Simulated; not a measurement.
# The substitutional impurity C_O in MgO (Fm-3m) at charge 0

Wanted: the geometry of C_O at charge 0 in MgO (Fm-3m), and the states that it brings. We take a cell of 54 host atoms with 1 O taken out and 1 C put in.

Program: an electronic-structure code. Level of theory: plane-wave PAW DFT, r2SCAN; relaxation and single points of a defect supercell. Results are calculated unless marked as measured.

## Step 1: Starting point

The cell holds 54 atoms: 27 Mg, 26 O and 1 C. Its edges and angles: a = 8.925 Å, b = 8.925 Å, c = 8.925 Å, α = 60.0°, β = 60.0°, γ = 60.0°. It derives from MgO (space group Fm-3m). Nearest the centre at fractional (0.500, 0.500, 0.500): C28 at 0.00 Å, Mg51 at 2.10 Å, Mg47 at 2.10 Å, Mg35 at 2.10 Å, Mg45 at 2.10 Å, Mg29 at 2.10 Å, Mg33 at 2.10 Å, O30 at 2.98 Å.

Coordinates:

```xyz
54
Lattice="0.0000 6.3112 6.3112 6.3112 0.0000 6.3112 6.3112 6.3112 0.0000" Properties=species:S:1:pos:R:3 pbc="T T T"
Mg    0.0000    0.0000    0.0000
O     2.1037    2.1037    2.1037
Mg    2.1037    2.1037    0.0000
O     4.2075    4.2075    2.1037
Mg    4.2075    4.2075    0.0000
O     6.3112    6.3112    2.1037
Mg    2.1037    0.0000    2.1037
O     4.2075    2.1037    4.2075
Mg    4.2075    2.1037    2.1037
O     6.3112    4.2075    4.2075
Mg    6.3112    4.2075    2.1037
O     8.4150    6.3112    4.2075
Mg    4.2075    0.0000    4.2075
O     6.3112    2.1037    6.3112
Mg    6.3112    2.1037    4.2075
O     8.4150    4.2075    6.3112
Mg    8.4150    4.2075    4.2075
O    10.5187    6.3112    6.3112
Mg    0.0000    2.1037    2.1037
O     2.1037    4.2075    4.2075
Mg    2.1037    4.2075    2.1037
O     4.2075    6.3112    4.2075
Mg    4.2075    6.3112    2.1037
O     6.3112    8.4150    4.2075
Mg    2.1037    2.1037    4.2075
O     4.2075    4.2075    6.3112
Mg    4.2075    4.2075    4.2075
C     6.3112    6.3112    6.3112
Mg    6.3112    6.3112    4.2075
O     8.4150    8.4150    6.3112
Mg    4.2075    2.1037    6.3112
O     6.3112    4.2075    8.4150
Mg    6.3112    4.2075    6.3112
O     8.4150    6.3112    8.4150
Mg    8.4150    6.3112    6.3112
O    10.5187    8.4150    8.4150
Mg    0.0000    4.2075    4.2075
O     2.1037    6.3112    6.3112
Mg    2.1037    6.3112    4.2075
O     4.2075    8.4150    6.3112
Mg    4.2075    8.4150    4.2075
O     6.3112   10.5187    6.3112
Mg    2.1037    4.2075    6.3112
O     4.2075    6.3112    8.4150
Mg    4.2075    6.3112    6.3112
O     6.3112    8.4150    8.4150
Mg    6.3112    8.4150    6.3112
O     8.4150   10.5187    8.4150
Mg    4.2075    4.2075    8.4150
O     6.3112    6.3112   10.5187
Mg    6.3112    6.3112    8.4150
O     8.4150    8.4150   10.5187
Mg    8.4150    8.4150    8.4150
O    10.5187   10.5187   10.5187
```

Known beforehand: the electronic dielectric constant, 3.24, and the static one, 10.37, from a response run on this crystal (DFPT, PBEsol) at that run's own cell.

The cell's shortest repeat is 8.9 Å.

The run is spin-polarised, with the moment locked to 2 μB.

## Step 2: Geometry, r2SCAN

Random displacements of about 0.05 Å break the site symmetry at the start, so that the relaxation can reach a distorted minimum if there is one. Forces are taken at one point at (¼, ¼, ¼). The moment is locked at 2 μB to get this spin state; other moments, where tried, are runs of their own.

Contents of q0_M2.relax/input.yaml:

```yaml
crystal:
  lattice:
    - [0.0, 2.10374764, 2.10374764]
    - [2.10374764, 0.0, 2.10374764]
    - [2.10374764, 2.10374764, 0.0]
  atoms:
    - { symbol: Mg, position: [0.0, 0.0, 0.0] }
    - { symbol: O, position: [0.5, 0.5, 0.5] }
  supercell: [3, 3, 3]
  defects: [{ substitution: { at: 27, symbol: C } }]
basis:
  ecutwfc: 500
  xc_grid: 2
hamiltonian:
  xc: r2scan
  pseudopotentials: { kind: paw, paw: { folder: soft_1 } }
kpoints:
  mp_grid: { grid: [1, 1, 1], shift: [0.25, 0.25, 0.25] }
magnetization:
  spin_polarized: true
  initial_magnetization: 2
  spin_locking: { lock_magnetization: hard }
scf:
  occupations: { method: fixed }
  max_iter: 80
output:
  forces: true
  charged_corrections: { epsilon: 3.24, static_epsilon: 10.37 }
relax:
  f_tol: 0.02
  max_steps: 80
  random_displacement: { amplitude: 0.05, seed: 6732 }
checkpoint:
  write: "../q0_M2.relax.run"
  compress: false
  write_wavefunctions: true
  write_every: 100000
```

Started as:

```
dft run input.yaml --threads 4 --pin off --max-ram 15073MiB --backend cpu --events-out ev --progress --plain --runs-dir out
```

Numbers of over 12 decimals in the logs are rounded to 6 here.

Log:

```text
[... repeated set-up lines and file paths are left out, and long positions are rounded to six places ...]
Warning: This run holds its total moment fixed (magnetization.spin_locking.lock_magnetization: hard) and mixes its density by anderson or broyden (scf.mixing.algorithm, typed or taken by auto). [...]
Engine: dft, aarch64-unknown-linux-gnu
Pseudopotentials: kind: paw
Pseudopotential: Mg, paw, valence charge 10, recommended cutoff 500 eV (meta_gga), soft_1/Mg.paw
Pseudopotential: O, paw, valence charge 6, recommended cutoff 500 eV (meta_gga), soft_1/O.paw
Pseudopotential: C, paw, valence charge 4, recommended cutoff 500 eV (meta_gga), soft_1/C.paw
Functional definition: r2SCAN
  parameter k0 = 0.174
  parameter k1 = 0.065
  parameter a1 = 4.9479
  exchange = r2scan_x(k0 = k0, k1 = k1, a1 = a1)
  correlation = r2scan_c
Crystal: 54 atoms, lattice volume = 502.776 Å³
Basis set: ecut = 500 eV, 12675 PW (Γ), exchange–correlation on 144×144×144 points (8 copies of the dense FFT grid, shifted against one another)
Bands: 270, of which v1, the nominal top of the filled ones, is band 215 counted from 1 (214 counted from 0)
Symmetry: 1 space group operations
k-points: 1
Non-local potential: Mg, projectors of the file, l = 0: 3, l = 1: 2, l = 2: 1
Non-local potential: O, projectors of the file, l = 0: 2, l = 1: 2, l = 2: 1
Non-local potential: C, projectors of the file, l = 0: 2, l = 1: 2, l = 2: 1
PAW form: soft (Blöchl's): semilocal exchange-correlation on the pseudo side does not see the compensation charge
PAW frozen core: Mg, regenerated for the run's functional (the file was generated under x = pbe(κ = 0.804, μ = 0.219515), c = pbe(β = 0.066725))
PAW frozen core: O, regenerated for the run's functional (the file was generated under x = pbe(κ = 0.804, μ = 0.219515), c = pbe(β = 0.066725))
PAW frozen core: C, regenerated for the run's functional (the file was generated under x = pbe(κ = 0.804, μ = 0.219515), c = pbe(β = 0.066725))
PAW one-centre angular grid: Mg, 302 points (default); XC on 224 Gauss nodes
PAW one-centre angular grid: O, 302 points (default); XC on 160 Gauss nodes
PAW one-centre angular grid: C, 302 points (default); XC on 219 of its mesh's 2255 points in the sphere
Initial density: superposition of atomic densities (chi_scale 0.1, normalization cell, long waves kept (reshape's long-wave potential 0.31 eV rms))
Starting moments: Σ|m| = 2 μB on 54 of 54 sites
Initial wavefunctions: pseudopotential atomic-orbital guess
Functional: x = r2scan, c = r2scan; τ floored in thin density (d = 2e-4 eV/Å³)
SCF iter   1: F=—  HF=-67123.155607 eV  |F-HF|=—  |Δ(HF+E_count)|=         —  Δρ=5.15e-2 (↑4.38e-2 ↓5.15e-2)  dr2=5.97e1  dr2_τ=7.50e-1  dr2_m=2.86e-1  M=2.000 μB ∫|m|=2.061 μB  β_m=1.20  ethr=3.10e-3  ⟨swp⟩=6.0  Hψ=1554  notcnv=0  defer=104
preconditioner: auto → Resta (q_TF=auto, 2.658 Å⁻¹)  ε∞=3.1  [insulator: Δε(μ)=0.286 eV  Ē_g=16.805 eV  n_scr=168 (ndim 8)  ℏωp=24.2 eV  f_vac=0.000  ε∞_Penn≈3.1]
spin=Collinear: Resta preconditioning applied to the charge; magnetization (m = ρ↑ − ρ↓) channel mixes plain (no charge-response kernel on spin).
SCF iter   2: F=—  HF=-67121.689085 eV  |F-HF|=—  |Δ(HF+E_count)|=    1.47e0  Δρ=3.23e-2 (↑3.09e-2 ↓3.23e-2)  dr2=1.07e1  dr2_τ=3.23e-1  dr2_m=9.35e-1  M=2.000 μB ∫|m|=2.453 μB  β_m=1.20  ethr=3.10e-3  ⟨swp⟩=4.0  Hψ=1019  notcnv=0  defer=103  κ⁻¹=1.0e0(r=1)
SCF iter   3: F=—  HF=-67125.048456 eV  |F-HF|=—  |Δ(HF+E_count)|=    3.36e0  Δρ=1.98e-2 (↑1.93e-2 ↓1.98e-2)  dr2=4.79e0  dr2_τ=5.27e-2  dr2_m=3.64e-2  M=2.000 μB ∫|m|=2.346 μB  β_m=1.20  ethr=2.49e-3  ⟨swp⟩=2.5  Hψ=747  notcnv=0  defer=106  κ⁻¹=7.9e-2(r=2)
SCF iter   4: F=—  HF=-67126.932096 eV  |F-HF|=—  |Δ(HF+E_count)|=    1.88e0  Δρ=1.13e-2 (↑1.13e-2 ↓1.08e-2)  dr2=1.54e0  dr2_τ=2.64e-2  dr2_m=1.27e-2  M=2.000 μB ∫|m|=2.232 μB  β_m=1.20  ethr=1.11e-3  ⟨swp⟩=2.5  Hψ=849  notcnv=0  defer=106  κ⁻¹=2.1e-2(r=3)
SCF iter   5: F=—  HF=-67128.040395 eV  |F-HF|=—  |Δ(HF+E_count)|=    1.11e0  Δρ=3.85e-3 (↑3.70e-3 ↓3.85e-3)  dr2=1.25e-1  dr2_τ=3.50e-3  dr2_m=4.00e-3  M=2.000 μB ∫|m|=2.183 μB  β_m=1.20  ethr=3.59e-4  ⟨swp⟩=2.0  Hψ=813  notcnv=0  defer=106  κ⁻¹=2.9e-3(r=4)
SCF iter   6: F=—  HF=-67128.119800 eV  |F-HF|=—  |Δ(HF+E_count)|=   7.94e-2  Δρ=2.20e-3 (↑2.08e-3 ↓2.20e-3)  dr2=3.83e-2  dr2_τ=7.99e-4  dr2_m=1.88e-4  M=2.000 μB ∫|m|=2.170 μB  β_m=1.20  ethr=2.91e-5  ⟨swp⟩=2.0  Hψ=678  notcnv=0  defer=106  κ⁻¹=4.6e-4(r=5)
SCF iter   7: F=—  HF=-67128.137848 eV  |F-HF|=—  |Δ(HF+E_count)|=   1.80e-2  Δρ=7.42e-4 (↑7.20e-4 ↓7.42e-4)  dr2=5.24e-3  dr2_τ=8.59e-5  dr2_m=1.39e-4  M=2.000 μB ∫|m|=2.165 μB  β_m=1.20  ethr=8.92e-6  ⟨swp⟩=2.5  Hψ=877  notcnv=0  defer=106  κ⁻¹=6.5e-5(r=6)
SCF iter   8: F=—  HF=-67128.142784 eV  |F-HF|=—  |Δ(HF+E_count)|=   4.94e-3  Δρ=4.89e-4 (↑3.75e-4 ↓4.89e-4)  dr2=2.05e-3  dr2_τ=2.59e-5  dr2_m=3.99e-5  M=2.000 μB ∫|m|=2.164 μB  β_m=1.20  ethr=1.22e-6  ⟨swp⟩=2.0  Hψ=672  notcnv=0  defer=106  κ⁻¹=1.5e-5(r=7)
SCF iter   9: F=—  HF=-67128.145050 eV  |F-HF|=—  |Δ(HF+E_count)|=   2.27e-3  Δρ=3.36e-4 (↑2.24e-4 ↓3.36e-4)  dr2=1.07e-3  dr2_τ=4.74e-6  dr2_m=2.07e-5  M=2.000 μB ∫|m|=2.164 μB  β_m=1.20  ethr=4.77e-7  ⟨swp⟩=2.0  Hψ=609  notcnv=0  defer=106  κ⁻¹=1.2e-6(r=8)
SCF iter  10: F=—  HF=-67128.145376 eV  |F-HF|=—  |Δ(HF+E_count)|=   3.26e-4  Δρ=2.63e-4 (↑1.71e-4 ↓2.63e-4)  dr2=7.17e-4  dr2_τ=1.10e-6  dr2_m=1.37e-5  M=2.000 μB ∫|m|=2.163 μB  β_m=1.20  ethr=2.48e-7  ⟨swp⟩=3.0  Hψ=682  notcnv=0  defer=106  κ⁻¹=7.2e-6(r=8)
SCF iter  11: F=—  HF=-67128.145348 eV  |F-HF|=—  |Δ(HF+E_count)|=   2.73e-5  Δρ=1.78e-4 (↑1.37e-4 ↓1.78e-4)  dr2=3.40e-4  dr2_τ=2.45e-6  dr2_m=4.16e-6  M=2.000 μB ∫|m|=2.163 μB  β_m=1.20  ethr=1.67e-7  ⟨swp⟩=3.0  Hψ=1005  notcnv=0  defer=106  κ⁻¹=7.2e-6(r=8)
SCF iter  12: F=—  HF=-67128.145425 eV  |F-HF|=—  |Δ(HF+E_count)|=   7.65e-5  Δρ=8.76e-5 (↑7.92e-5 ↓8.76e-5)  dr2=8.43e-5  dr2_τ=1.37e-6  dr2_m=1.13e-6  M=2.000 μB ∫|m|=2.162 μB  β_m=1.20  ethr=7.90e-8  ⟨swp⟩=3.0  Hψ=1000  notcnv=0  defer=106  κ⁻¹=6.1e-6(r=8)
SCF iter  13: F=—  HF=-67128.145483 eV  |F-HF|=—  |Δ(HF+E_count)|=   5.81e-5  Δρ=3.18e-5 (↑3.18e-5 ↓3.09e-5)  dr2=1.10e-5  dr2_τ=2.45e-7  dr2_m=2.22e-7  M=2.000 μB ∫|m|=2.162 μB  β_m=1.20  ethr=1.96e-8  ⟨swp⟩=3.0  Hψ=1036  notcnv=0  defer=106  κ⁻¹=1.1e-4(r=8)
SCF iter  14: F=-67128.145498 eV  HF=-67128.145493 eV  |F-HF|=4.91e-6  |Δ(HF+E_count)|=   1.00e-5  Δρ=1.77e-5 (↑1.55e-5 ↓1.77e-5)  dr2=2.25e-6  dr2_τ=5.80e-8  dr2_m=7.35e-8  M=2.000 μB ∫|m|=2.162 μB  ethr=2.33e-9  ⟨swp⟩=3.5  Hψ=1409  notcnv=0
SCF 1 converged in 14 iterations: F = -67128.145498 eV  dr2 = 2.25e-6
[...]
SCF iter   2: F=—  HF=-67129.378636 eV  |F-HF|=—  |Δ(HF+E_count)|=   4.84e-3  Δρ=1.38e-3 (↑1.38e-3 ↓1.33e-3)  dr2=1.51e-2  dr2_τ=4.24e-4  dr2_m=1.37e-5  M=2.000 μB ∫|m|=2.172 μB  β_m=1.20  ethr=6.68e-6  ⟨swp⟩=2.0  Hψ=892  notcnv=0  defer=106  κ⁻¹=1.0e0(r=1)
SCF iter   3: F=—  HF=-67129.384639 eV  |F-HF|=—  |Δ(HF+E_count)|=   6.00e-3  Δρ=6.97e-4 (↑6.40e-4 ↓6.97e-4)  dr2=3.86e-3  dr2_τ=1.05e-4  dr2_m=1.74e-5  M=2.000 μB ∫|m|=2.171 μB  β_m=1.20  ethr=3.52e-6  ⟨swp⟩=2.0  Hψ=834  notcnv=0  defer=106  κ⁻¹=6.7e-2(r=2)
SCF iter   4: F=—  HF=-67129.387702 eV  |F-HF|=—  |Δ(HF+E_count)|=   3.06e-3  Δρ=1.58e-4 (↑1.40e-4 ↓1.58e-4)  dr2=2.39e-4  dr2_τ=3.53e-6  dr2_m=5.42e-6  M=2.000 μB ∫|m|=2.170 μB  β_m=1.20  ethr=8.97e-7  ⟨swp⟩=2.0  Hψ=848  notcnv=0  defer=106  κ⁻¹=3.7e-3(r=3)
SCF iter   5: F=—  HF=-67129.387888 eV  |F-HF|=—  |Δ(HF+E_count)|=   1.86e-4  Δρ=9.20e-5 (↑9.20e-5 ↓6.88e-5)  dr2=5.85e-5  dr2_τ=9.27e-7  dr2_m=1.91e-6  M=2.000 μB ∫|m|=2.170 μB  β_m=1.20  ethr=5.55e-8  ⟨swp⟩=2.0  Hψ=830  notcnv=0  defer=98  κ⁻¹=1.1e-3(r=4)
SCF iter   6: F=—  HF=-67129.388489 eV  |F-HF|=—  |Δ(HF+E_count)|=   6.01e-4  Δρ=5.27e-5 (↑4.73e-5 ↓5.27e-5)  dr2=2.30e-5  dr2_τ=4.05e-7  dr2_m=8.62e-8  M=2.000 μB ∫|m|=2.170 μB  β_m=1.20  ethr=1.36e-8  ⟨swp⟩=2.0  Hψ=717  notcnv=0  defer=98  κ⁻¹=7.9e-5(r=5)
SCF iter   7: F=—  HF=-67129.388501 eV  |F-HF|=—  |Δ(HF+E_count)|=   1.22e-5  Δρ=9.66e-6 (↑9.66e-6 ↓9.14e-6)  dr2=1.06e-6  dr2_τ=2.73e-8  dr2_m=4.40e-8  M=2.000 μB ∫|m|=2.170 μB  β_m=1.20  ethr=5.35e-9  ⟨swp⟩=2.0  Hψ=691  notcnv=0  defer=98  κ⁻¹=1.5e-5(r=6)
SCF iter   8: F=—  HF=-67129.388502 eV  |F-HF|=—  |Δ(HF+E_count)|=   7.42e-7  Δρ=5.79e-6 (↑5.47e-6 ↓5.79e-6)  dr2=2.54e-7  dr2_τ=4.22e-9  dr2_m=2.90e-9  M=2.000 μB ∫|m|=2.170 μB  β_m=1.20  ethr=2.48e-10  ⟨swp⟩=2.0  Hψ=761  notcnv=0  defer=98  κ⁻¹=1.6e-6(r=7)
SCF iter   9: F=—  HF=-67129.388502 eV  |F-HF|=—  |Δ(HF+E_count)|=   3.68e-7  Δρ=4.00e-6 (↑3.28e-6 ↓4.00e-6)  dr2=1.15e-7  dr2_τ=1.45e-9  dr2_m=1.49e-9  M=2.000 μB ∫|m|=2.170 μB  β_m=1.20  ethr=2.33e-11  ⟨swp⟩=4.0  Hψ=1382  notcnv=0  κ⁻¹=4.6e-7(r=8)
SCF iter  10: F=-67129.388502 eV  HF=-67129.388502 eV  |F-HF|=1.64e-9  |Δ(HF+E_count)|=   1.76e-7  Δρ=1.84e-6 (↑1.50e-6 ↓1.84e-6)  dr2=3.69e-8  dr2_τ=1.99e-10  dr2_m=3.95e-10  M=2.000 μB ∫|m|=2.170 μB  ethr=2.33e-11  ⟨swp⟩=4.0  Hψ=1542  notcnv=0
SCF 7 converged in 10 iterations: F = -67129.388502 eV  dr2 = 3.69e-8
relax step   7: F+E_penalty+E_count = -67129.38850217 eV  Δ(F+E_penalty+E_count) = -3.705e-3 eV  max|allowed force component| = 9.932e-3 eV/Å  Δτ_max = 0.0084 Å  (10 SCF iters, accepted)
NSCF: frozen V_eff on 1 k-points
the band table was solved once a step of the walk had ended and its energy, with any forces and stress, was formed, with the checks that follow a solve (2278 applications of the Hamiltonian). They found nothing against the state; [...]
iter 1 solved again at ethr=8.58e-12 eV; its pass at ethr=3.10e-3 eV (dr2=3.69e-8 eV) is discarded
SCF iter   1: F=—  HF=-67129.388502 eV  |F-HF|=—  |Δ(HF+E_count)|=         —  Δρ=1.84e-6 (↑1.50e-6 ↓1.84e-6)  dr2=3.70e-8  dr2_τ=1.99e-10  dr2_m=3.94e-10  M=2.000 μB ∫|m|=2.170 μB  β_m=1.20  ethr=8.58e-12  ⟨swp⟩=1.0  Hψ=1502  notcnv=0
SCF iter   2: F=-67129.388502 eV  HF=-67129.388502 eV  |F-HF|=1.37e-9  |Δ(HF+E_count)|=   2.59e-9  Δρ=1.50e-6 (↑1.20e-6 ↓1.50e-6)  dr2=2.50e-8  dr2_τ=9.92e-11  dr2_m=1.34e-10  M=2.000 μB ∫|m|=2.170 μB  ethr=8.58e-12  ⟨swp⟩=3.0  Hψ=1133  notcnv=0
SCF 8 converged in 2 iterations: F = -67129.388502 eV  dr2 = 2.50e-8
NSCF: frozen V_eff on 1 k-points
the band table was solved once a step of the walk had ended and its energy, with any forces and stress, was formed, with the checks that follow a solve (1577 applications of the Hamiltonian). They found nothing against the state; [...]
SCF converged after 2 iterations
Stability not checked: this state was not tested for a lower state beside it, because the mixer in use, unlike msr1, does not test its closes by its own steps (another_mixer; see scf.mixing.algorithm and scf.lower_state_search)
Magnetization: 2.0000 μB (216.0000 up, 214.0000 down)
Absolute magnetization: 2.1612 μB (∫|ρ↑−ρ↓|, with the PAW one-centre terms)
Spin contamination: 0.0101 ħ² per cell (⟨S²⟩ above its minimum at these occupations)
Per-site moments (μB) at R_I (Å): [(-1.998427520141451e-5, 0.863881), (-0.000864505, 0.865727), (9.196276266300889e-5, 0.863999), [... 51 left out ...]
Free energy (F): -67129.388502 eV
Harris-Foulkes:  -67129.388502 eV  (|F-HF|=1.37e-9)
Internal energy: -67129.388502 eV  (E = F + TS)
E sigma→0 (E₀):  -67129.388502 eV
Fermi energy:    9.637296 (↑ 9.115446, ↓ 9.637296) eV
--- Per-component energies (eV) ---
  E_band       = -8417.371531
  E_kinetic    = 6523.790215
  E_local      = -45700.932996  (includes V_loc(G=0)·N_el)
  E_nonlocal   = 6633.703573
  E_hartree    = 15214.604415
  E_xc         = -2640.709303
  E_vxc        = -3799.820909  (∫ρ·V_xc dr)
  E_paw        = -12604.574530  (= ΣΔE_a)
  E_vpaw       = -2744.687472  (= ΣTr[D̂ρ^β])
  E_aug_tail   = 0.007305  (compensation charges beyond the density's cutoff)
  E_vtau       = 241.360249  (kinetic-family band-sum trace: ∫τ·v_τ [+ j·A + Jᵃ·Aᵃ] dr)
  E_ewald      = -34553.714320
  E_core_change = -1.562861  (= ΣΔE_core)
  E_smearing   = -0.000000  (= −TS)
  E_closure    = 0.000000  (closes the sum)
  Σ components = -67129.388502   (vs F -67129.388502, Δ=0.00e0)
--- Forces (eV/Å), atoms counted from 1 ---
  atom   1  Mg     0.00246157     0.00277070     0.00287092
  atom   2  O      0.00187355     0.00060282    -0.00016158
  [... 9 atoms left out ...]
  atom  12  O      0.00278183     0.00303653     0.00068294
  [... 15 atoms left out ...]
  atom  28  C     -0.00391624     0.00163016    -0.00276213
  atom  29  Mg    -0.00167483    -0.00430985     0.00484580
  atom  30  O      0.00129652    -0.00221662     0.00095768
  [... 1 atom left out ...]
  atom  32  O      0.00089646     0.00080395     0.00188500
  atom  33  Mg    -0.00806297     0.00118606    -0.00092586
  [... 1 atom left out ...]
  atom  35  Mg    -0.00240362     0.00599149    -0.00201303
  [... 9 atoms left out ...]
  atom  45  Mg     0.00176685    -0.00601750     0.00045140
  [... 1 atom left out ...]
  atom  47  Mg     0.00077932    -0.00709084    -0.00041394
  [... 3 atoms left out ...]
  atom  51  Mg     0.00041616     0.00082003    -0.00738588
  [... 3 atoms left out ...]
  max |Σ_I F_I| component: 3.90e-2 eV/Å
--- Band table (eV) ---
  k-point 0 ↑: bands = ["-67.2560", "-67.2543", "-67.2539", "-67.2531", [... 262 left out ...] "21.2522", "21.4088", "21.4288", "21.4294"]
  k-point 0 ↓: bands = ["-67.2561", "-67.2544", "-67.2540", "-67.2532", [... 262 left out ...] "21.3131", "21.4329", "21.4683", "21.5064"]
--- Relaxed structure (7 steps of the walk, 5 accepted, 0 SCFs on fresh bases) ---
  F+E_penalty+E_count = -67129.38850217 eV   max|allowed force component| = 9.932e-3 eV/Å
  atoms:
    - { symbol: Mg, position: [0.000452, -0.000826, -0.000133] }
    - { symbol: O, position: [0.166820, 0.165547, 0.166183] }
    [... 9 atoms left out ...]
    - { symbol: O, position: [0.167188, 0.499217, 0.833122] }
    [... 15 atoms left out ...]
    - { symbol: C, position: [0.500455, 0.499273, 0.499852] }
    - { symbol: Mg, position: [0.328787, 0.327431, 0.666535] }
    - { symbol: O, position: [0.501014, 0.499716, 0.837645] }
    [... 1 atom left out ...]
    - { symbol: O, position: [0.500448, 0.832529, 0.166579] }
    - { symbol: Mg, position: [0.328703, 0.665895, 0.328172] }
    [... 1 atom left out ...]
    - { symbol: Mg, position: [0.333870, 0.671011, 0.671485] }
    [... 9 atoms left out ...]
    - { symbol: Mg, position: [0.667079, 0.327454, 0.328221] }
    [... 1 atom left out ...]
    - { symbol: Mg, position: [0.672236, 0.332580, 0.671613] }
    [... 3 atoms left out ...]
    - { symbol: Mg, position: [0.672206, 0.670996, 0.333208] }
    [... 3 atoms left out ...]
```

The job ended after 3.7 min (4 threads of Arm Neoverse V1, shared host; peak memory 2.4 GiB; 15 min of CPU time).

The steps of the relaxation:

```csv
step,energy less that of the first step (eV),largest force component (eV/Å)
1,0.0000,1.9563
2,-0.8673,0.7765
3,-0.3088,1.0579
4,-1.2300,0.1264
5,-1.2393,0.0682
6,-1.1564,0.3877
7,-1.2430,0.0099
```

Relaxation steps 3, 6 were tried and not accepted.

The atoms that moved most (Å, from the sites as typed, ahead of the random displacement, the mean shift of all atoms taken out):

```csv
atom,dx,dy,dz,length
Mg47,0.032,0.064,0.032,0.079
Mg51,0.032,0.032,0.064,0.079
Mg29,-0.032,-0.032,-0.064,0.078
Mg33,-0.032,-0.064,-0.032,0.078
Mg45,-0.064,-0.032,-0.033,0.078
Mg35,0.064,0.032,0.033,0.078
O34,0.032,0.006,0.032,0.046
O22,-0.032,-0.006,-0.032,0.045
```

The largest force component ends at 0.0099 eV/Å, within the tolerance of 0.02 eV/Å. The energy fell by 1.24 eV, counted from the randomly displaced start.

Neighbours of C28 at the end:

```csv
atom,distance (Å)
Mg35,2.168
Mg33,2.168
Mg45,2.168
Mg51,2.168
Mg29,2.168
Mg47,2.169
O40,2.974
O16,2.974
O44,2.975
O32,2.975
O12,2.975
O24,2.975
O30,3.019
O46,3.019
O10,3.020
O26,3.020
```

[end of part 1 of 2]

[Logs are printed without paths, hosts, clocks, repeated set-up lines and the standing remarks that a program may print on its own settings, such as how far it seeks lower states.]

[Hosts, paths, dates, database ids (printed as entryN), source tags and the programs' standing remarks are cut or masked in the printed files.]

[A defect's name tells the site on which it was built; relaxed atoms can leave that site.]

[For some hosts the program warned that the k-mesh of the response run may be too coarse for force constants and the static dielectric constant; such warnings are not shown here.]
